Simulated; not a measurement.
# N_i (9-fold void) in Be3N2 (P6_3/mmc), charge −3

One charge state (−3) of a self-interstitial in Be3N2 (P6_3/mmc), run in a cell of 120 host atoms with 1 N put in.

Method: plane-wave PAW DFT, PBEsol; relaxation and single points of a defect supercell at fixed charge in a uniform background.

## (1) The structure

The cell holds 121 atoms: 72 Be and 49 N. Cell: a = 9.829 Å, b = 9.829 Å, c = 9.710 Å, α = 90.0°, β = 90.0°, γ = 120.0°. It derives from Be3N2 (space group P6_3/mmc). Nearest the centre at fractional (0.500, 0.833, 0.836): N121 at 0.00 Å, N118 at 1.84 Å, Be107 at 1.84 Å, Be48 at 1.84 Å, N60 at 1.84 Å, N89 at 1.84 Å, Be76 at 1.84 Å, Be97 at 1.84 Å. The cell carries charge −3.

Known beforehand: the electronic dielectric constant, (4.54, 4.54, 5.47), and the static one, (11.71, 11.71, 32.82), from a response run on this crystal (DFPT, PBEsol) at that run's own cell.

The cell's shortest repeat is 9.7 Å.

The total moment is held at 2 μB.

## (2) Geometry, PBEsol

Each atom starts 0.05 Å or so off its site in a random direction: a symmetric start keeps its symmetry, and would miss off-centre moves and Jahn–Teller distortions. Forces are taken at one point at (¼, ¼, ¼). The cell holds 3 electrons more than the neutral one, with a uniform background that keeps it neutral on the whole. The moment is locked at 2 μB to get this spin state; other moments, where tried, are runs of their own.

qm3_M2.relax/input.yaml reads:

```yaml
crystal:
  lattice:
    - [8.51188336, 4.91433815, 0.0]
    - [-8.51188336, 4.91433815, 0.0]
    - [0.0, 0.0, 9.71005664]
  atoms:
    - { symbol: Be, position: [0.0, 0.33333333, 0.07824696] }
    - { symbol: Be, position: [0.16666667, 0.16666667, 0.07824696] }
    - { symbol: Be, position: [0.33333333, 0.0, 0.07824696] }
    - { symbol: Be, position: [0.0, 0.16666667, 0.57824696] }
    - { symbol: Be, position: [0.16666667, 0.0, 0.57824696] }
    - { symbol: Be, position: [0.33333333, 0.33333333, 0.57824696] }
    - { symbol: Be, position: [0.0, 0.16666667, 0.92175304] }
    - { symbol: Be, position: [0.16666667, 0.0, 0.92175304] }
    - { symbol: Be, position: [0.33333333, 0.33333333, 0.92175304] }
    - { symbol: Be, position: [0.0, 0.33333333, 0.42175304] }
    - { symbol: Be, position: [0.16666667, 0.16666667, 0.42175304] }
    - { symbol: Be, position: [0.33333333, 0.0, 0.42175304] }
    - { symbol: Be, position: [0.0, 0.0, 0.25] }
    - { symbol: Be, position: [0.16666667, 0.33333333, 0.25] }
    - { symbol: Be, position: [0.33333333, 0.16666667, 0.25] }
    - { symbol: Be, position: [0.0, 0.0, 0.75] }
    - { symbol: Be, position: [0.16666667, 0.33333333, 0.75] }
    - { symbol: Be, position: [0.33333333, 0.16666667, 0.75] }
    - { symbol: "N", position: [0.0, 0.0, 0.0] }
    - { symbol: "N", position: [0.16666667, 0.33333333, 0.0] }
    - { symbol: "N", position: [0.33333333, 0.16666667, 0.0] }
    - { symbol: "N", position: [0.0, 0.0, 0.5] }
    - { symbol: "N", position: [0.16666667, 0.33333333, 0.5] }
    - { symbol: "N", position: [0.33333333, 0.16666667, 0.5] }
    - { symbol: "N", position: [0.0, 0.33333333, 0.25] }
    - { symbol: "N", position: [0.16666667, 0.16666667, 0.25] }
    - { symbol: "N", position: [0.33333333, 0.0, 0.25] }
    - { symbol: "N", position: [0.0, 0.16666667, 0.75] }
    - { symbol: "N", position: [0.16666667, 0.0, 0.75] }
    - { symbol: "N", position: [0.33333333, 0.33333333, 0.75] }
    - { symbol: Be, position: [0.0, 0.83333333, 0.07824696] }
    - { symbol: Be, position: [0.16666667, 0.66666667, 0.07824696] }
    - { symbol: Be, position: [0.33333333, 0.5, 0.07824696] }
    - { symbol: Be, position: [0.0, 0.66666667, 0.57824696] }
    - { symbol: Be, position: [0.16666667, 0.5, 0.57824696] }
    - { symbol: Be, position: [0.33333333, 0.83333333, 0.57824696] }
    - { symbol: Be, position: [0.0, 0.66666667, 0.92175304] }
    - { symbol: Be, position: [0.16666667, 0.5, 0.92175304] }
    - { symbol: Be, position: [0.33333333, 0.83333333, 0.92175304] }
    - { symbol: Be, position: [0.0, 0.83333333, 0.42175304] }
    - { symbol: Be, position: [0.16666667, 0.66666667, 0.42175304] }
    - { symbol: Be, position: [0.33333333, 0.5, 0.42175304] }
    - { symbol: Be, position: [0.0, 0.5, 0.25] }
    - { symbol: Be, position: [0.16666667, 0.83333333, 0.25] }
    - { symbol: Be, position: [0.33333333, 0.66666667, 0.25] }
    - { symbol: Be, position: [0.0, 0.5, 0.75] }
    - { symbol: Be, position: [0.16666667, 0.83333333, 0.75] }
    - { symbol: Be, position: [0.33333333, 0.66666667, 0.75] }
    - { symbol: "N", position: [0.0, 0.5, 0.0] }
    - { symbol: "N", position: [0.16666667, 0.83333333, 0.0] }
    - { symbol: "N", position: [0.33333333, 0.66666667, 0.0] }
    - { symbol: "N", position: [0.0, 0.5, 0.5] }
    - { symbol: "N", position: [0.16666667, 0.83333333, 0.5] }
    - { symbol: "N", position: [0.33333333, 0.66666667, 0.5] }
    - { symbol: "N", position: [0.0, 0.83333333, 0.25] }
    - { symbol: "N", position: [0.16666667, 0.66666667, 0.25] }
    - { symbol: "N", position: [0.33333333, 0.5, 0.25] }
    - { symbol: "N", position: [0.0, 0.66666667, 0.75] }
    - { symbol: "N", position: [0.16666667, 0.5, 0.75] }
    - { symbol: "N", position: [0.33333333, 0.83333333, 0.75] }
    - { symbol: Be, position: [0.5, 0.33333333, 0.07824696] }
    - { symbol: Be, position: [0.66666667, 0.16666667, 0.07824696] }
    - { symbol: Be, position: [0.83333333, 0.0, 0.07824696] }
    - { symbol: Be, position: [0.5, 0.16666667, 0.57824696] }
    - { symbol: Be, position: [0.66666667, 0.0, 0.57824696] }
    - { symbol: Be, position: [0.83333333, 0.33333333, 0.57824696] }
    - { symbol: Be, position: [0.5, 0.16666667, 0.92175304] }
    - { symbol: Be, position: [0.66666667, 0.0, 0.92175304] }
    - { symbol: Be, position: [0.83333333, 0.33333333, 0.92175304] }
    - { symbol: Be, position: [0.5, 0.33333333, 0.42175304] }
    - { symbol: Be, position: [0.66666667, 0.16666667, 0.42175304] }
    - { symbol: Be, position: [0.83333333, 0.0, 0.42175304] }
    - { symbol: Be, position: [0.5, 0.0, 0.25] }
    - { symbol: Be, position: [0.66666667, 0.33333333, 0.25] }
    - { symbol: Be, position: [0.83333333, 0.16666667, 0.25] }
    - { symbol: Be, position: [0.5, 0.0, 0.75] }
    - { symbol: Be, position: [0.66666667, 0.33333333, 0.75] }
    - { symbol: Be, position: [0.83333333, 0.16666667, 0.75] }
    - { symbol: "N", position: [0.5, 0.0, 0.0] }
    - { symbol: "N", position: [0.66666667, 0.33333333, 0.0] }
    - { symbol: "N", position: [0.83333333, 0.16666667, 0.0] }
    - { symbol: "N", position: [0.5, 0.0, 0.5] }
    - { symbol: "N", position: [0.66666667, 0.33333333, 0.5] }
    - { symbol: "N", position: [0.83333333, 0.16666667, 0.5] }
    - { symbol: "N", position: [0.5, 0.33333333, 0.25] }
    - { symbol: "N", position: [0.66666667, 0.16666667, 0.25] }
    - { symbol: "N", position: [0.83333333, 0.0, 0.25] }
    - { symbol: "N", position: [0.5, 0.16666667, 0.75] }
    - { symbol: "N", position: [0.66666667, 0.0, 0.75] }
    - { symbol: "N", position: [0.83333333, 0.33333333, 0.75] }
    - { symbol: Be, position: [0.5, 0.83333333, 0.07824696] }
    - { symbol: Be, position: [0.66666667, 0.66666667, 0.07824696] }
    - { symbol: Be, position: [0.83333333, 0.5, 0.07824696] }
    - { symbol: Be, position: [0.5, 0.66666667, 0.57824696] }
    - { symbol: Be, position: [0.66666667, 0.5, 0.57824696] }
    - { symbol: Be, position: [0.83333333, 0.83333333, 0.57824696] }
    - { symbol: Be, position: [0.5, 0.66666667, 0.92175304] }
    - { symbol: Be, position: [0.66666667, 0.5, 0.92175304] }
    - { symbol: Be, position: [0.83333333, 0.83333333, 0.92175304] }
    - { symbol: Be, position: [0.5, 0.83333333, 0.42175304] }
    - { symbol: Be, position: [0.66666667, 0.66666667, 0.42175304] }
    - { symbol: Be, position: [0.83333333, 0.5, 0.42175304] }
    - { symbol: Be, position: [0.5, 0.5, 0.25] }
    - { symbol: Be, position: [0.66666667, 0.83333333, 0.25] }
    - { symbol: Be, position: [0.83333333, 0.66666667, 0.25] }
    - { symbol: Be, position: [0.5, 0.5, 0.75] }
    - { symbol: Be, position: [0.66666667, 0.83333333, 0.75] }
    - { symbol: Be, position: [0.83333333, 0.66666667, 0.75] }
    - { symbol: "N", position: [0.5, 0.5, 0.0] }
    - { symbol: "N", position: [0.66666667, 0.83333333, 0.0] }
    - { symbol: "N", position: [0.83333333, 0.66666667, 0.0] }
    - { symbol: "N", position: [0.5, 0.5, 0.5] }
    - { symbol: "N", position: [0.66666667, 0.83333333, 0.5] }
    - { symbol: "N", position: [0.83333333, 0.66666667, 0.5] }
    - { symbol: "N", position: [0.5, 0.83333333, 0.25] }
    - { symbol: "N", position: [0.66666667, 0.66666667, 0.25] }
    - { symbol: "N", position: [0.83333333, 0.5, 0.25] }
    - { symbol: "N", position: [0.5, 0.66666667, 0.75] }
    - { symbol: "N", position: [0.66666667, 0.5, 0.75] }
    - { symbol: "N", position: [0.83333333, 0.83333333, 0.75] }
    - { symbol: "N", position: [0.5, 0.833333, 0.835757] }
  host:
    repeats: [2, 2, 1]
    atoms:
      - { symbol: Be, position: [0.0, 0.66666667, 0.07824696] }
      - { symbol: Be, position: [0.33333333, 0.33333333, 0.07824696] }
      # ... 28 more atoms of the perfect host
total_charge: -3
basis:
  ecutwfc: 420
  xc_grid: 2
hamiltonian:
  xc: pbesol
kpoints:
  mp_grid: { grid: [1, 1, 1], shift: [0.25, 0.25, 0.25] }
magnetization:
  spin_polarized: true
  initial_magnetization: 2
  spin_locking: { lock_magnetization: hard }
scf:
  occupations: { method: fixed }
  max_iter: 100
output:
  forces: true
  charged_corrections:
    epsilon: [4.54, 4.54, 5.47]
    static_epsilon: [11.71, 11.71, 32.82]
    defect_position: [0.5, 0.833333, 0.835757]
relax:
  f_tol: 0.02
  max_steps: 80
  random_displacement: { amplitude: 0.05, seed: 1649 }
checkpoint:
  write: "../qm3_M2.relax.run"
  compress: false
  write_wavefunctions: true
  write_every: 100000
```

The run is started by

```bash
$ dft run input.yaml --threads 4 --pin off --max-ram 7536MiB --backend cpu --events-out ev --progress --plain --runs-dir out
```

Numbers of over 12 decimals in the logs are rounded to 6 here.

Log:

```text
[... repeated set-up lines and file paths are left out, and long positions are rounded to six places ...]
Engine: dft, x86_64-unknown-linux-gnu
Pseudopotentials: kind: paw
Pseudopotential: Be, paw, valence charge 2, recommended cutoff 420 eV (normal), Be.paw
Pseudopotential: N, paw, valence charge 5, recommended cutoff 420 eV (normal), N.paw
Functional definition: PBEsol
  exchange = pbesol_x
  correlation = pbesol_c
Crystal: 121 atoms, lattice volume = 812.349 Å³
Basis set: ecut = 420 eV, 15933 PW (Γ), exchange–correlation on 144×144×144 points (8 copies of the dense FFT grid, shifted against one another)
Bands: 318, of which v1, the nominal top of the filled ones, is band 196 counted from 1 (195 counted from 0)
Symmetry: 1 space group operations
k-points: 1
Non-local potential: Be, projectors of the file, l = 0: 2, l = 1: 2, l = 2: 1
Non-local potential: N, projectors of the file, l = 0: 2, l = 1: 2, l = 2: 1
PAW form: soft (Blöchl's): semilocal exchange-correlation on the pseudo side does not see the compensation charge
PAW frozen core: Be, regenerated for the run's functional, and the local potential with it (the file was generated under x = pbe(κ = 0.804, μ = 0.219515), c = pbe(β = 0.066725))
PAW frozen core: N, regenerated for the run's functional, and the local potential with it (the file was generated under x = pbe(κ = 0.804, μ = 0.219515), c = pbe(β = 0.066725))
PAW one-centre angular grid: Be, 110 points (default); XC on 64 Gauss nodes
PAW one-centre angular grid: N, 110 points (default); XC on 64 Gauss nodes
Initial density: superposition of atomic densities (chi_scale 0.1, normalization cell, long waves kept (reshape's long-wave potential 0.20 eV rms))
Starting moments: Σ|m| = 2 μB on 121 of 121 sites
Initial wavefunctions: pseudopotential atomic-orbital guess
Functional: x = pbesol(κ = 0.804, μ = 0.123457), c = pbesol(β = 0.046)
SCF iter   1: F=—  HF=-25171.047104 eV  |F-HF|=—  |Δ(HF+E_count)|=         —  Δρ=5.62e-2 (↑5.57e-2 ↓5.62e-2)  dr2=1.16e2  dr2_m=3.76e-1  M=2.000 μB ∫|m|=2.000 μB  β_m=0.30  ethr=3.10e-3  ⟨swp⟩=6.0  Hψ=2366  notcnv=0  defer=238
preconditioner: auto → Resta (q_TF=auto, 2.416 Å⁻¹)  ε∞=3.5  [insulator: Δε(μ)=0.113 eV  Ē_g=16.287 eV  n_scr=198 (ndim 8)  ℏωp=25.8 eV  f_vac=0.000  ε∞_Penn≈3.5]
spin=Collinear: Resta preconditioning applied to the charge; magnetization (m = ρ↑ − ρ↓) channel mixes plain (no charge-response kernel on spin).
SCF iter   2: F=—  HF=-25144.989243 eV  |F-HF|=—  |Δ(HF+E_count)|=    2.61e1  Δρ=3.05e-2 (↑2.88e-2 ↓3.05e-2)  dr2=3.19e1  dr2_m=2.34e-1  M=2.000 μB ∫|m|=2.003 μB  β_m=0.44  ethr=3.10e-3  ⟨swp⟩=2.5  Hψ=1057  notcnv=0  defer=235
SCF iter   3: F=—  HF=-25137.334495 eV  |F-HF|=—  |Δ(HF+E_count)|=    7.65e0  Δρ=1.55e-2 (↑1.55e-2 ↓1.50e-2)  dr2=7.00e0  dr2_m=8.96e-2  M=2.000 μB ∫|m|=2.076 μB  β_m=0.48  ethr=3.10e-3  ⟨swp⟩=2.5  Hψ=902  notcnv=0  defer=235
SCF iter   4: F=—  HF=-25136.649280 eV  |F-HF|=—  |Δ(HF+E_count)|=   6.85e-1  Δρ=1.05e-2 (↑7.66e-3 ↓1.05e-2)  dr2=3.00e0  dr2_m=6.01e-2  M=2.000 μB ∫|m|=2.072 μB  β_m=0.52  ethr=1.79e-3  ⟨swp⟩=2.5  Hψ=965  notcnv=0  defer=235
SCF iter   5: F=—  HF=-25136.392899 eV  |F-HF|=—  |Δ(HF+E_count)|=   2.56e-1  Δρ=3.72e-3 (↑2.73e-3 ↓3.72e-3)  dr2=2.05e-1  dr2_m=1.42e-2  M=2.000 μB ∫|m|=2.092 μB  β_m=0.50  ethr=7.65e-4  ⟨swp⟩=2.0  Hψ=665  notcnv=0  defer=240
SCF iter   6: F=—  HF=-25136.381716 eV  |F-HF|=—  |Δ(HF+E_count)|=   1.12e-2  Δρ=1.76e-3 (↑1.06e-3 ↓1.76e-3)  dr2=4.05e-2  dr2_m=5.00e-3  M=2.000 μB ∫|m|=2.108 μB  β_m=0.75  ethr=5.24e-5  ⟨swp⟩=2.0  Hψ=605  notcnv=0  defer=240
SCF iter   7: F=—  HF=-25136.386248 eV  |F-HF|=—  |Δ(HF+E_count)|=   4.53e-3  Δρ=9.53e-4 (↑4.31e-4 ↓9.53e-4)  dr2=9.61e-3  dr2_m=1.62e-3  M=2.000 μB ∫|m|=2.123 μB  β_m=0.68  ethr=1.03e-5  ⟨swp⟩=2.5  Hψ=801  notcnv=0  defer=240
SCF iter   8: F=—  HF=-25136.385816 eV  |F-HF|=—  |Δ(HF+E_count)|=   4.32e-4  Δρ=4.35e-4 (↑1.48e-4 ↓4.35e-4)  dr2=2.05e-3  dr2_m=4.60e-4  M=2.000 μB ∫|m|=2.128 μB  β_m=0.83  ethr=2.45e-6  ⟨swp⟩=2.0  Hψ=1031  notcnv=0  defer=240
SCF iter   9: F=—  HF=-25136.385982 eV  |F-HF|=—  |Δ(HF+E_count)|=   1.66e-4  Δρ=2.18e-4 (↑7.15e-5 ↓2.18e-4)  dr2=4.89e-4  dr2_m=1.04e-4  M=2.000 μB ∫|m|=2.131 μB  β_m=0.91  ethr=5.24e-7  ⟨swp⟩=2.5  Hψ=798  notcnv=0  defer=240
SCF iter  10: F=—  HF=-25136.386025 eV  |F-HF|=—  |Δ(HF+E_count)|=   4.34e-5  Δρ=8.49e-5 (↑6.11e-5 ↓8.49e-5)  dr2=1.72e-4  dr2_m=1.06e-5  M=2.000 μB ∫|m|=2.132 μB  β_m=0.84  ethr=1.25e-7  ⟨swp⟩=2.5  Hψ=800  notcnv=0  defer=240
SCF iter  11: F=—  HF=-25136.386006 eV  |F-HF|=—  |Δ(HF+E_count)|=   1.93e-5  Δρ=2.98e-5 (↑1.81e-5 ↓2.98e-5)  dr2=8.43e-6  dr2_m=1.78e-6  M=2.000 μB ∫|m|=2.132 μB  β_m=0.80  ethr=2.55e-9  ⟨swp⟩=3.0  Hψ=1680  notcnv=0
SCF iter  12: F=—  HF=-25136.386006 eV  |F-HF|=—  |Δ(HF+E_count)|=   4.70e-9  Δρ=9.87e-6 (↑5.29e-6 ↓9.87e-6)  dr2=1.45e-6  dr2_m=2.20e-7  M=2.000 μB ∫|m|=2.132 μB  β_m=0.85  ethr=2.15e-9  ⟨swp⟩=4.0  Hψ=1433  notcnv=0
SCF iter  13: F=-25136.386006 eV  HF=-25136.386006 eV  |F-HF|=1.30e-7  |Δ(HF+E_count)|=   2.47e-8  Δρ=3.78e-6 (↑2.82e-6 ↓3.78e-6)  dr2=1.83e-7  dr2_m=3.96e-8  M=2.000 μB ∫|m|=2.132 μB  ethr=3.69e-10  ⟨swp⟩=2.5  Hψ=1039  notcnv=0
SCF 1 converged in 13 iterations: F = -25136.386006 eV  dr2 = 1.83e-7
[...]
relax step  10: F+E_penalty+E_count = -25147.75404630 eV  Δ(F+E_penalty+E_count) = -2.101e-2 eV  max|allowed force component| = 2.725e-1 eV/Å  Δτ_max = 0.1120 Å  (5 SCF iters, dr2 threshold 3.27e-5 eV, accepted)
relax step  11: F+E_penalty+E_count = -25147.76881231 eV  Δ(F+E_penalty+E_count) = -1.477e-2 eV  max|allowed force component| = 4.779e-2 eV/Å  Δτ_max = 0.0621 Å  (5 SCF iters, dr2 threshold 4.83e-5 eV, accepted)
relax step  12: F+E_penalty+E_count = -25147.76994815 eV  Δ(F+E_penalty+E_count) = -1.136e-3 eV  max|allowed force component| = 2.753e-2 eV/Å  Δτ_max = 0.0174 Å  (6 SCF iters, accepted)
relax step  13: F+E_penalty+E_count = -25147.77028165 eV  Δ(F+E_penalty+E_count) = -3.335e-4 eV  max|allowed force component| = 2.129e-2 eV/Å  Δτ_max = 0.0172 Å  (6 SCF iters, accepted)
relax step  14: F+E_penalty+E_count = -25147.76935443 eV  Δ(F+E_penalty+E_count) = +9.272e-4 eV  max|allowed force component| = 2.746e-2 eV/Å  Δτ_max = 0.0275 Å  (6 SCF iters, rejected (line search))
[...]
relax step  15: F+E_penalty+E_count = -25147.77059619 eV  Δ(F+E_penalty+E_count) = -3.145e-4 eV  max|allowed force component| = 9.014e-3 eV/Å  Δτ_max = 0.0084 Å  (6 SCF iters, accepted)
NSCF: frozen V_eff on 1 k-points
the band table was solved once a step of the walk had ended and its energy, with any forces and stress, was formed, with the checks that follow a solve (3351 applications of the Hamiltonian). They found nothing against the state; [...]
SCF converged after 6 iterations
Stability checked in part: among states of this total moment the steps that led to this state did not find it unstable. No probe was made; neither looks for a lower state of another moment (fixed_total_moment; see scf.lower_state_search)
Magnetization: 2.0000 μB (197.0000 up, 195.0000 down)
Absolute magnetization: 2.1078 μB (∫|ρ↑−ρ↓|, with the PAW one-centre terms)
Spin contamination: 0.0025 ħ² per cell (⟨S²⟩ above its minimum at these occupations)
Per-site moments (μB) at R_I (Å): [(0.000894183, 0.689999), (0.00210487, 0.693101), (0.00173128, 0.661352), [... 118 left out ...]
Free energy (F): -25147.770596 eV
Harris-Foulkes:  -25147.770596 eV  (|F-HF|=6.89e-9)
Internal energy: -25147.770596 eV  (E = F + TS)
E sigma→0 (E₀):  -25147.770596 eV
Fermi energy:    11.466769 (↑ 12.183409, ↓ 8.192201) eV
--- Per-component energies (eV) ---
  E_band       = 734.183610
  E_kinetic    = 8193.899393
  E_local      = -9963.927103  (includes V_loc(G=0)·N_el)
  E_nonlocal   = 2581.778007
  E_hartree    = 3177.178947
  E_xc         = -4436.954738
  E_vxc        = -5363.812506  (∫ρ·V_xc dr)
  E_paw        = -10149.925441  (= ΣΔE_a)
  E_vpaw       = -1068.115588  (= ΣTr[D̂ρ^β])
  E_aug_tail   = 0.004742  (compensation charges beyond the density's cutoff)
  E_ewald      = -14551.887502
  E_core_change = 2.063098  (= ΣΔE_core)
  E_smearing   = -0.000000  (= −TS)
  E_closure    = 0.000000  (closes the sum)
  E_deformation_potential = -56.463568  (in the stress; not in F)
  Σ components = -25147.770596   (vs F -25147.770596, Δ=0.00e0)
--- Forces (eV/Å), atoms counted from 1 ---
  atom   1  Be    -0.00176050     0.00149494    -0.00149272
  atom   2  Be     0.00131214    -0.00077171    -0.00376603
  [... 36 atoms left out ...]
  atom  39  Be    -0.00244781    -0.00201252    -0.00003790
  [... 8 atoms left out ...]
  atom  48  Be    -0.00127731     0.00074187    -0.00007411
  [... 11 atoms left out ...]
  atom  60  N     -0.00241821    -0.00146204    -0.00193889
  [... 7 atoms left out ...]
  atom  68  Be     0.00061312     0.00215369     0.00068770
  [... 7 atoms left out ...]
  atom  76  Be    -0.00258254     0.00020835    -0.00006721
  [... 12 atoms left out ...]
  atom  89  N     -0.00013255     0.00108530     0.00064179
  [... 7 atoms left out ...]
  atom  97  Be    -0.00073489    -0.00083259    -0.00190267
  [... 9 atoms left out ...]
  atom 107  Be     0.00070567     0.00045592     0.00096115
  [... 10 atoms left out ...]
  atom 118  N      0.00212289    -0.00019008     0.00172251
  [... 2 atoms left out ...]
  atom 121  N      0.00083602    -0.00374249    -0.00901487
  max |Σ_I F_I| component: 5.24e-5 eV/Å
--- Charged-cell corrections in eV (Makov–Payne, q = -3.000 e, ε = [11.710, 11.710, 32.820]) ---
  F (periodic)     = -25147.770596  (uncorrected; the corrections below are reported, never added to it)
  E_corr1          = +1.118591  (monopole, q²α_M/2ε̄L, of the cell on which ε is isotropic)
  F Makov-Payne    = -25146.652005  (F + E_corr1; no measured alignment; for a localised charge, not one spread in a band: unchecked)
  no potential alignment in this run, which stands beside a crystal: run the host's input off dft write-host-input, and read the two finished runs by dft place-levels (neither reads a slab, a wire or a sheet, whose cell leaves a vacuum)
--- Band table (eV) ---
  k-point 0 ↑: bands = ["-8.4101", "-8.1471", "-7.9288", "-7.8664", [... 310 left out ...] "19.7114", "19.7269", "19.7608", "19.8019"]
  k-point 0 ↓: bands = ["-8.2442", "-8.0441", "-7.9086", "-7.8479", [... 310 left out ...] "19.7427", "19.7580", "19.7910", "19.8329"]
--- Relaxed structure (15 steps of the walk, 14 accepted, 0 SCFs on fresh bases) ---
  F+E_penalty+E_count = -25147.77059619 eV   max|allowed force component| = 9.014e-3 eV/Å
  atoms:
    - { symbol: Be, position: [-0.002857, 0.329500, 0.076106] }
    - { symbol: Be, position: [0.164975, 0.163026, 0.077293] }
    [... 36 atoms left out ...]
    - { symbol: Be, position: [0.314877, 0.806581, 0.903155] }
    [... 8 atoms left out ...]
    - { symbol: Be, position: [0.329404, 0.659847, 0.724669] }
    [... 11 atoms left out ...]
    - { symbol: N, position: [0.319016, 0.819958, 0.732455] }
    [... 7 atoms left out ...]
    - { symbol: Be, position: [0.684830, -0.010984, 0.904894] }
    [... 7 atoms left out ...]
    - { symbol: Be, position: [0.500496, -0.017080, 0.767220] }
    [... 12 atoms left out ...]
    - { symbol: N, position: [0.681171, 0.000784, 0.732833] }
    [... 7 atoms left out ...]
    - { symbol: Be, position: [0.501010, 0.732966, 0.915210] }
    [... 9 atoms left out ...]
    - { symbol: Be, position: [0.671135, 0.830552, 0.724296] }
    [... 10 atoms left out ...]
    - { symbol: N, position: [0.500180, 0.669437, 0.750135] }
    [... 2 atoms left out ...]
    - { symbol: N, position: [0.500120, 0.909771, 0.918573] }
```

The job ended after 3.7 min (4 threads of Intel Xeon Platinum 8488C (Sapphire Rapids), shared host; peak memory 3 GiB).

(Part 1 of 2 ends here.)

[Logs are printed without paths, hosts, clocks, repeated set-up lines and the standing remarks that a program may print on its own settings, such as how far it seeks lower states.]

[Hosts, paths, dates, database ids (printed as entryN), source tags and the programs' standing remarks are cut or masked in the printed files.]

[A defect's name tells the site on which it was built; relaxed atoms can leave that site.]

[For some hosts the program warned that the k-mesh of the response run may be too coarse for force constants and the static dielectric constant; such warnings are not shown here.]
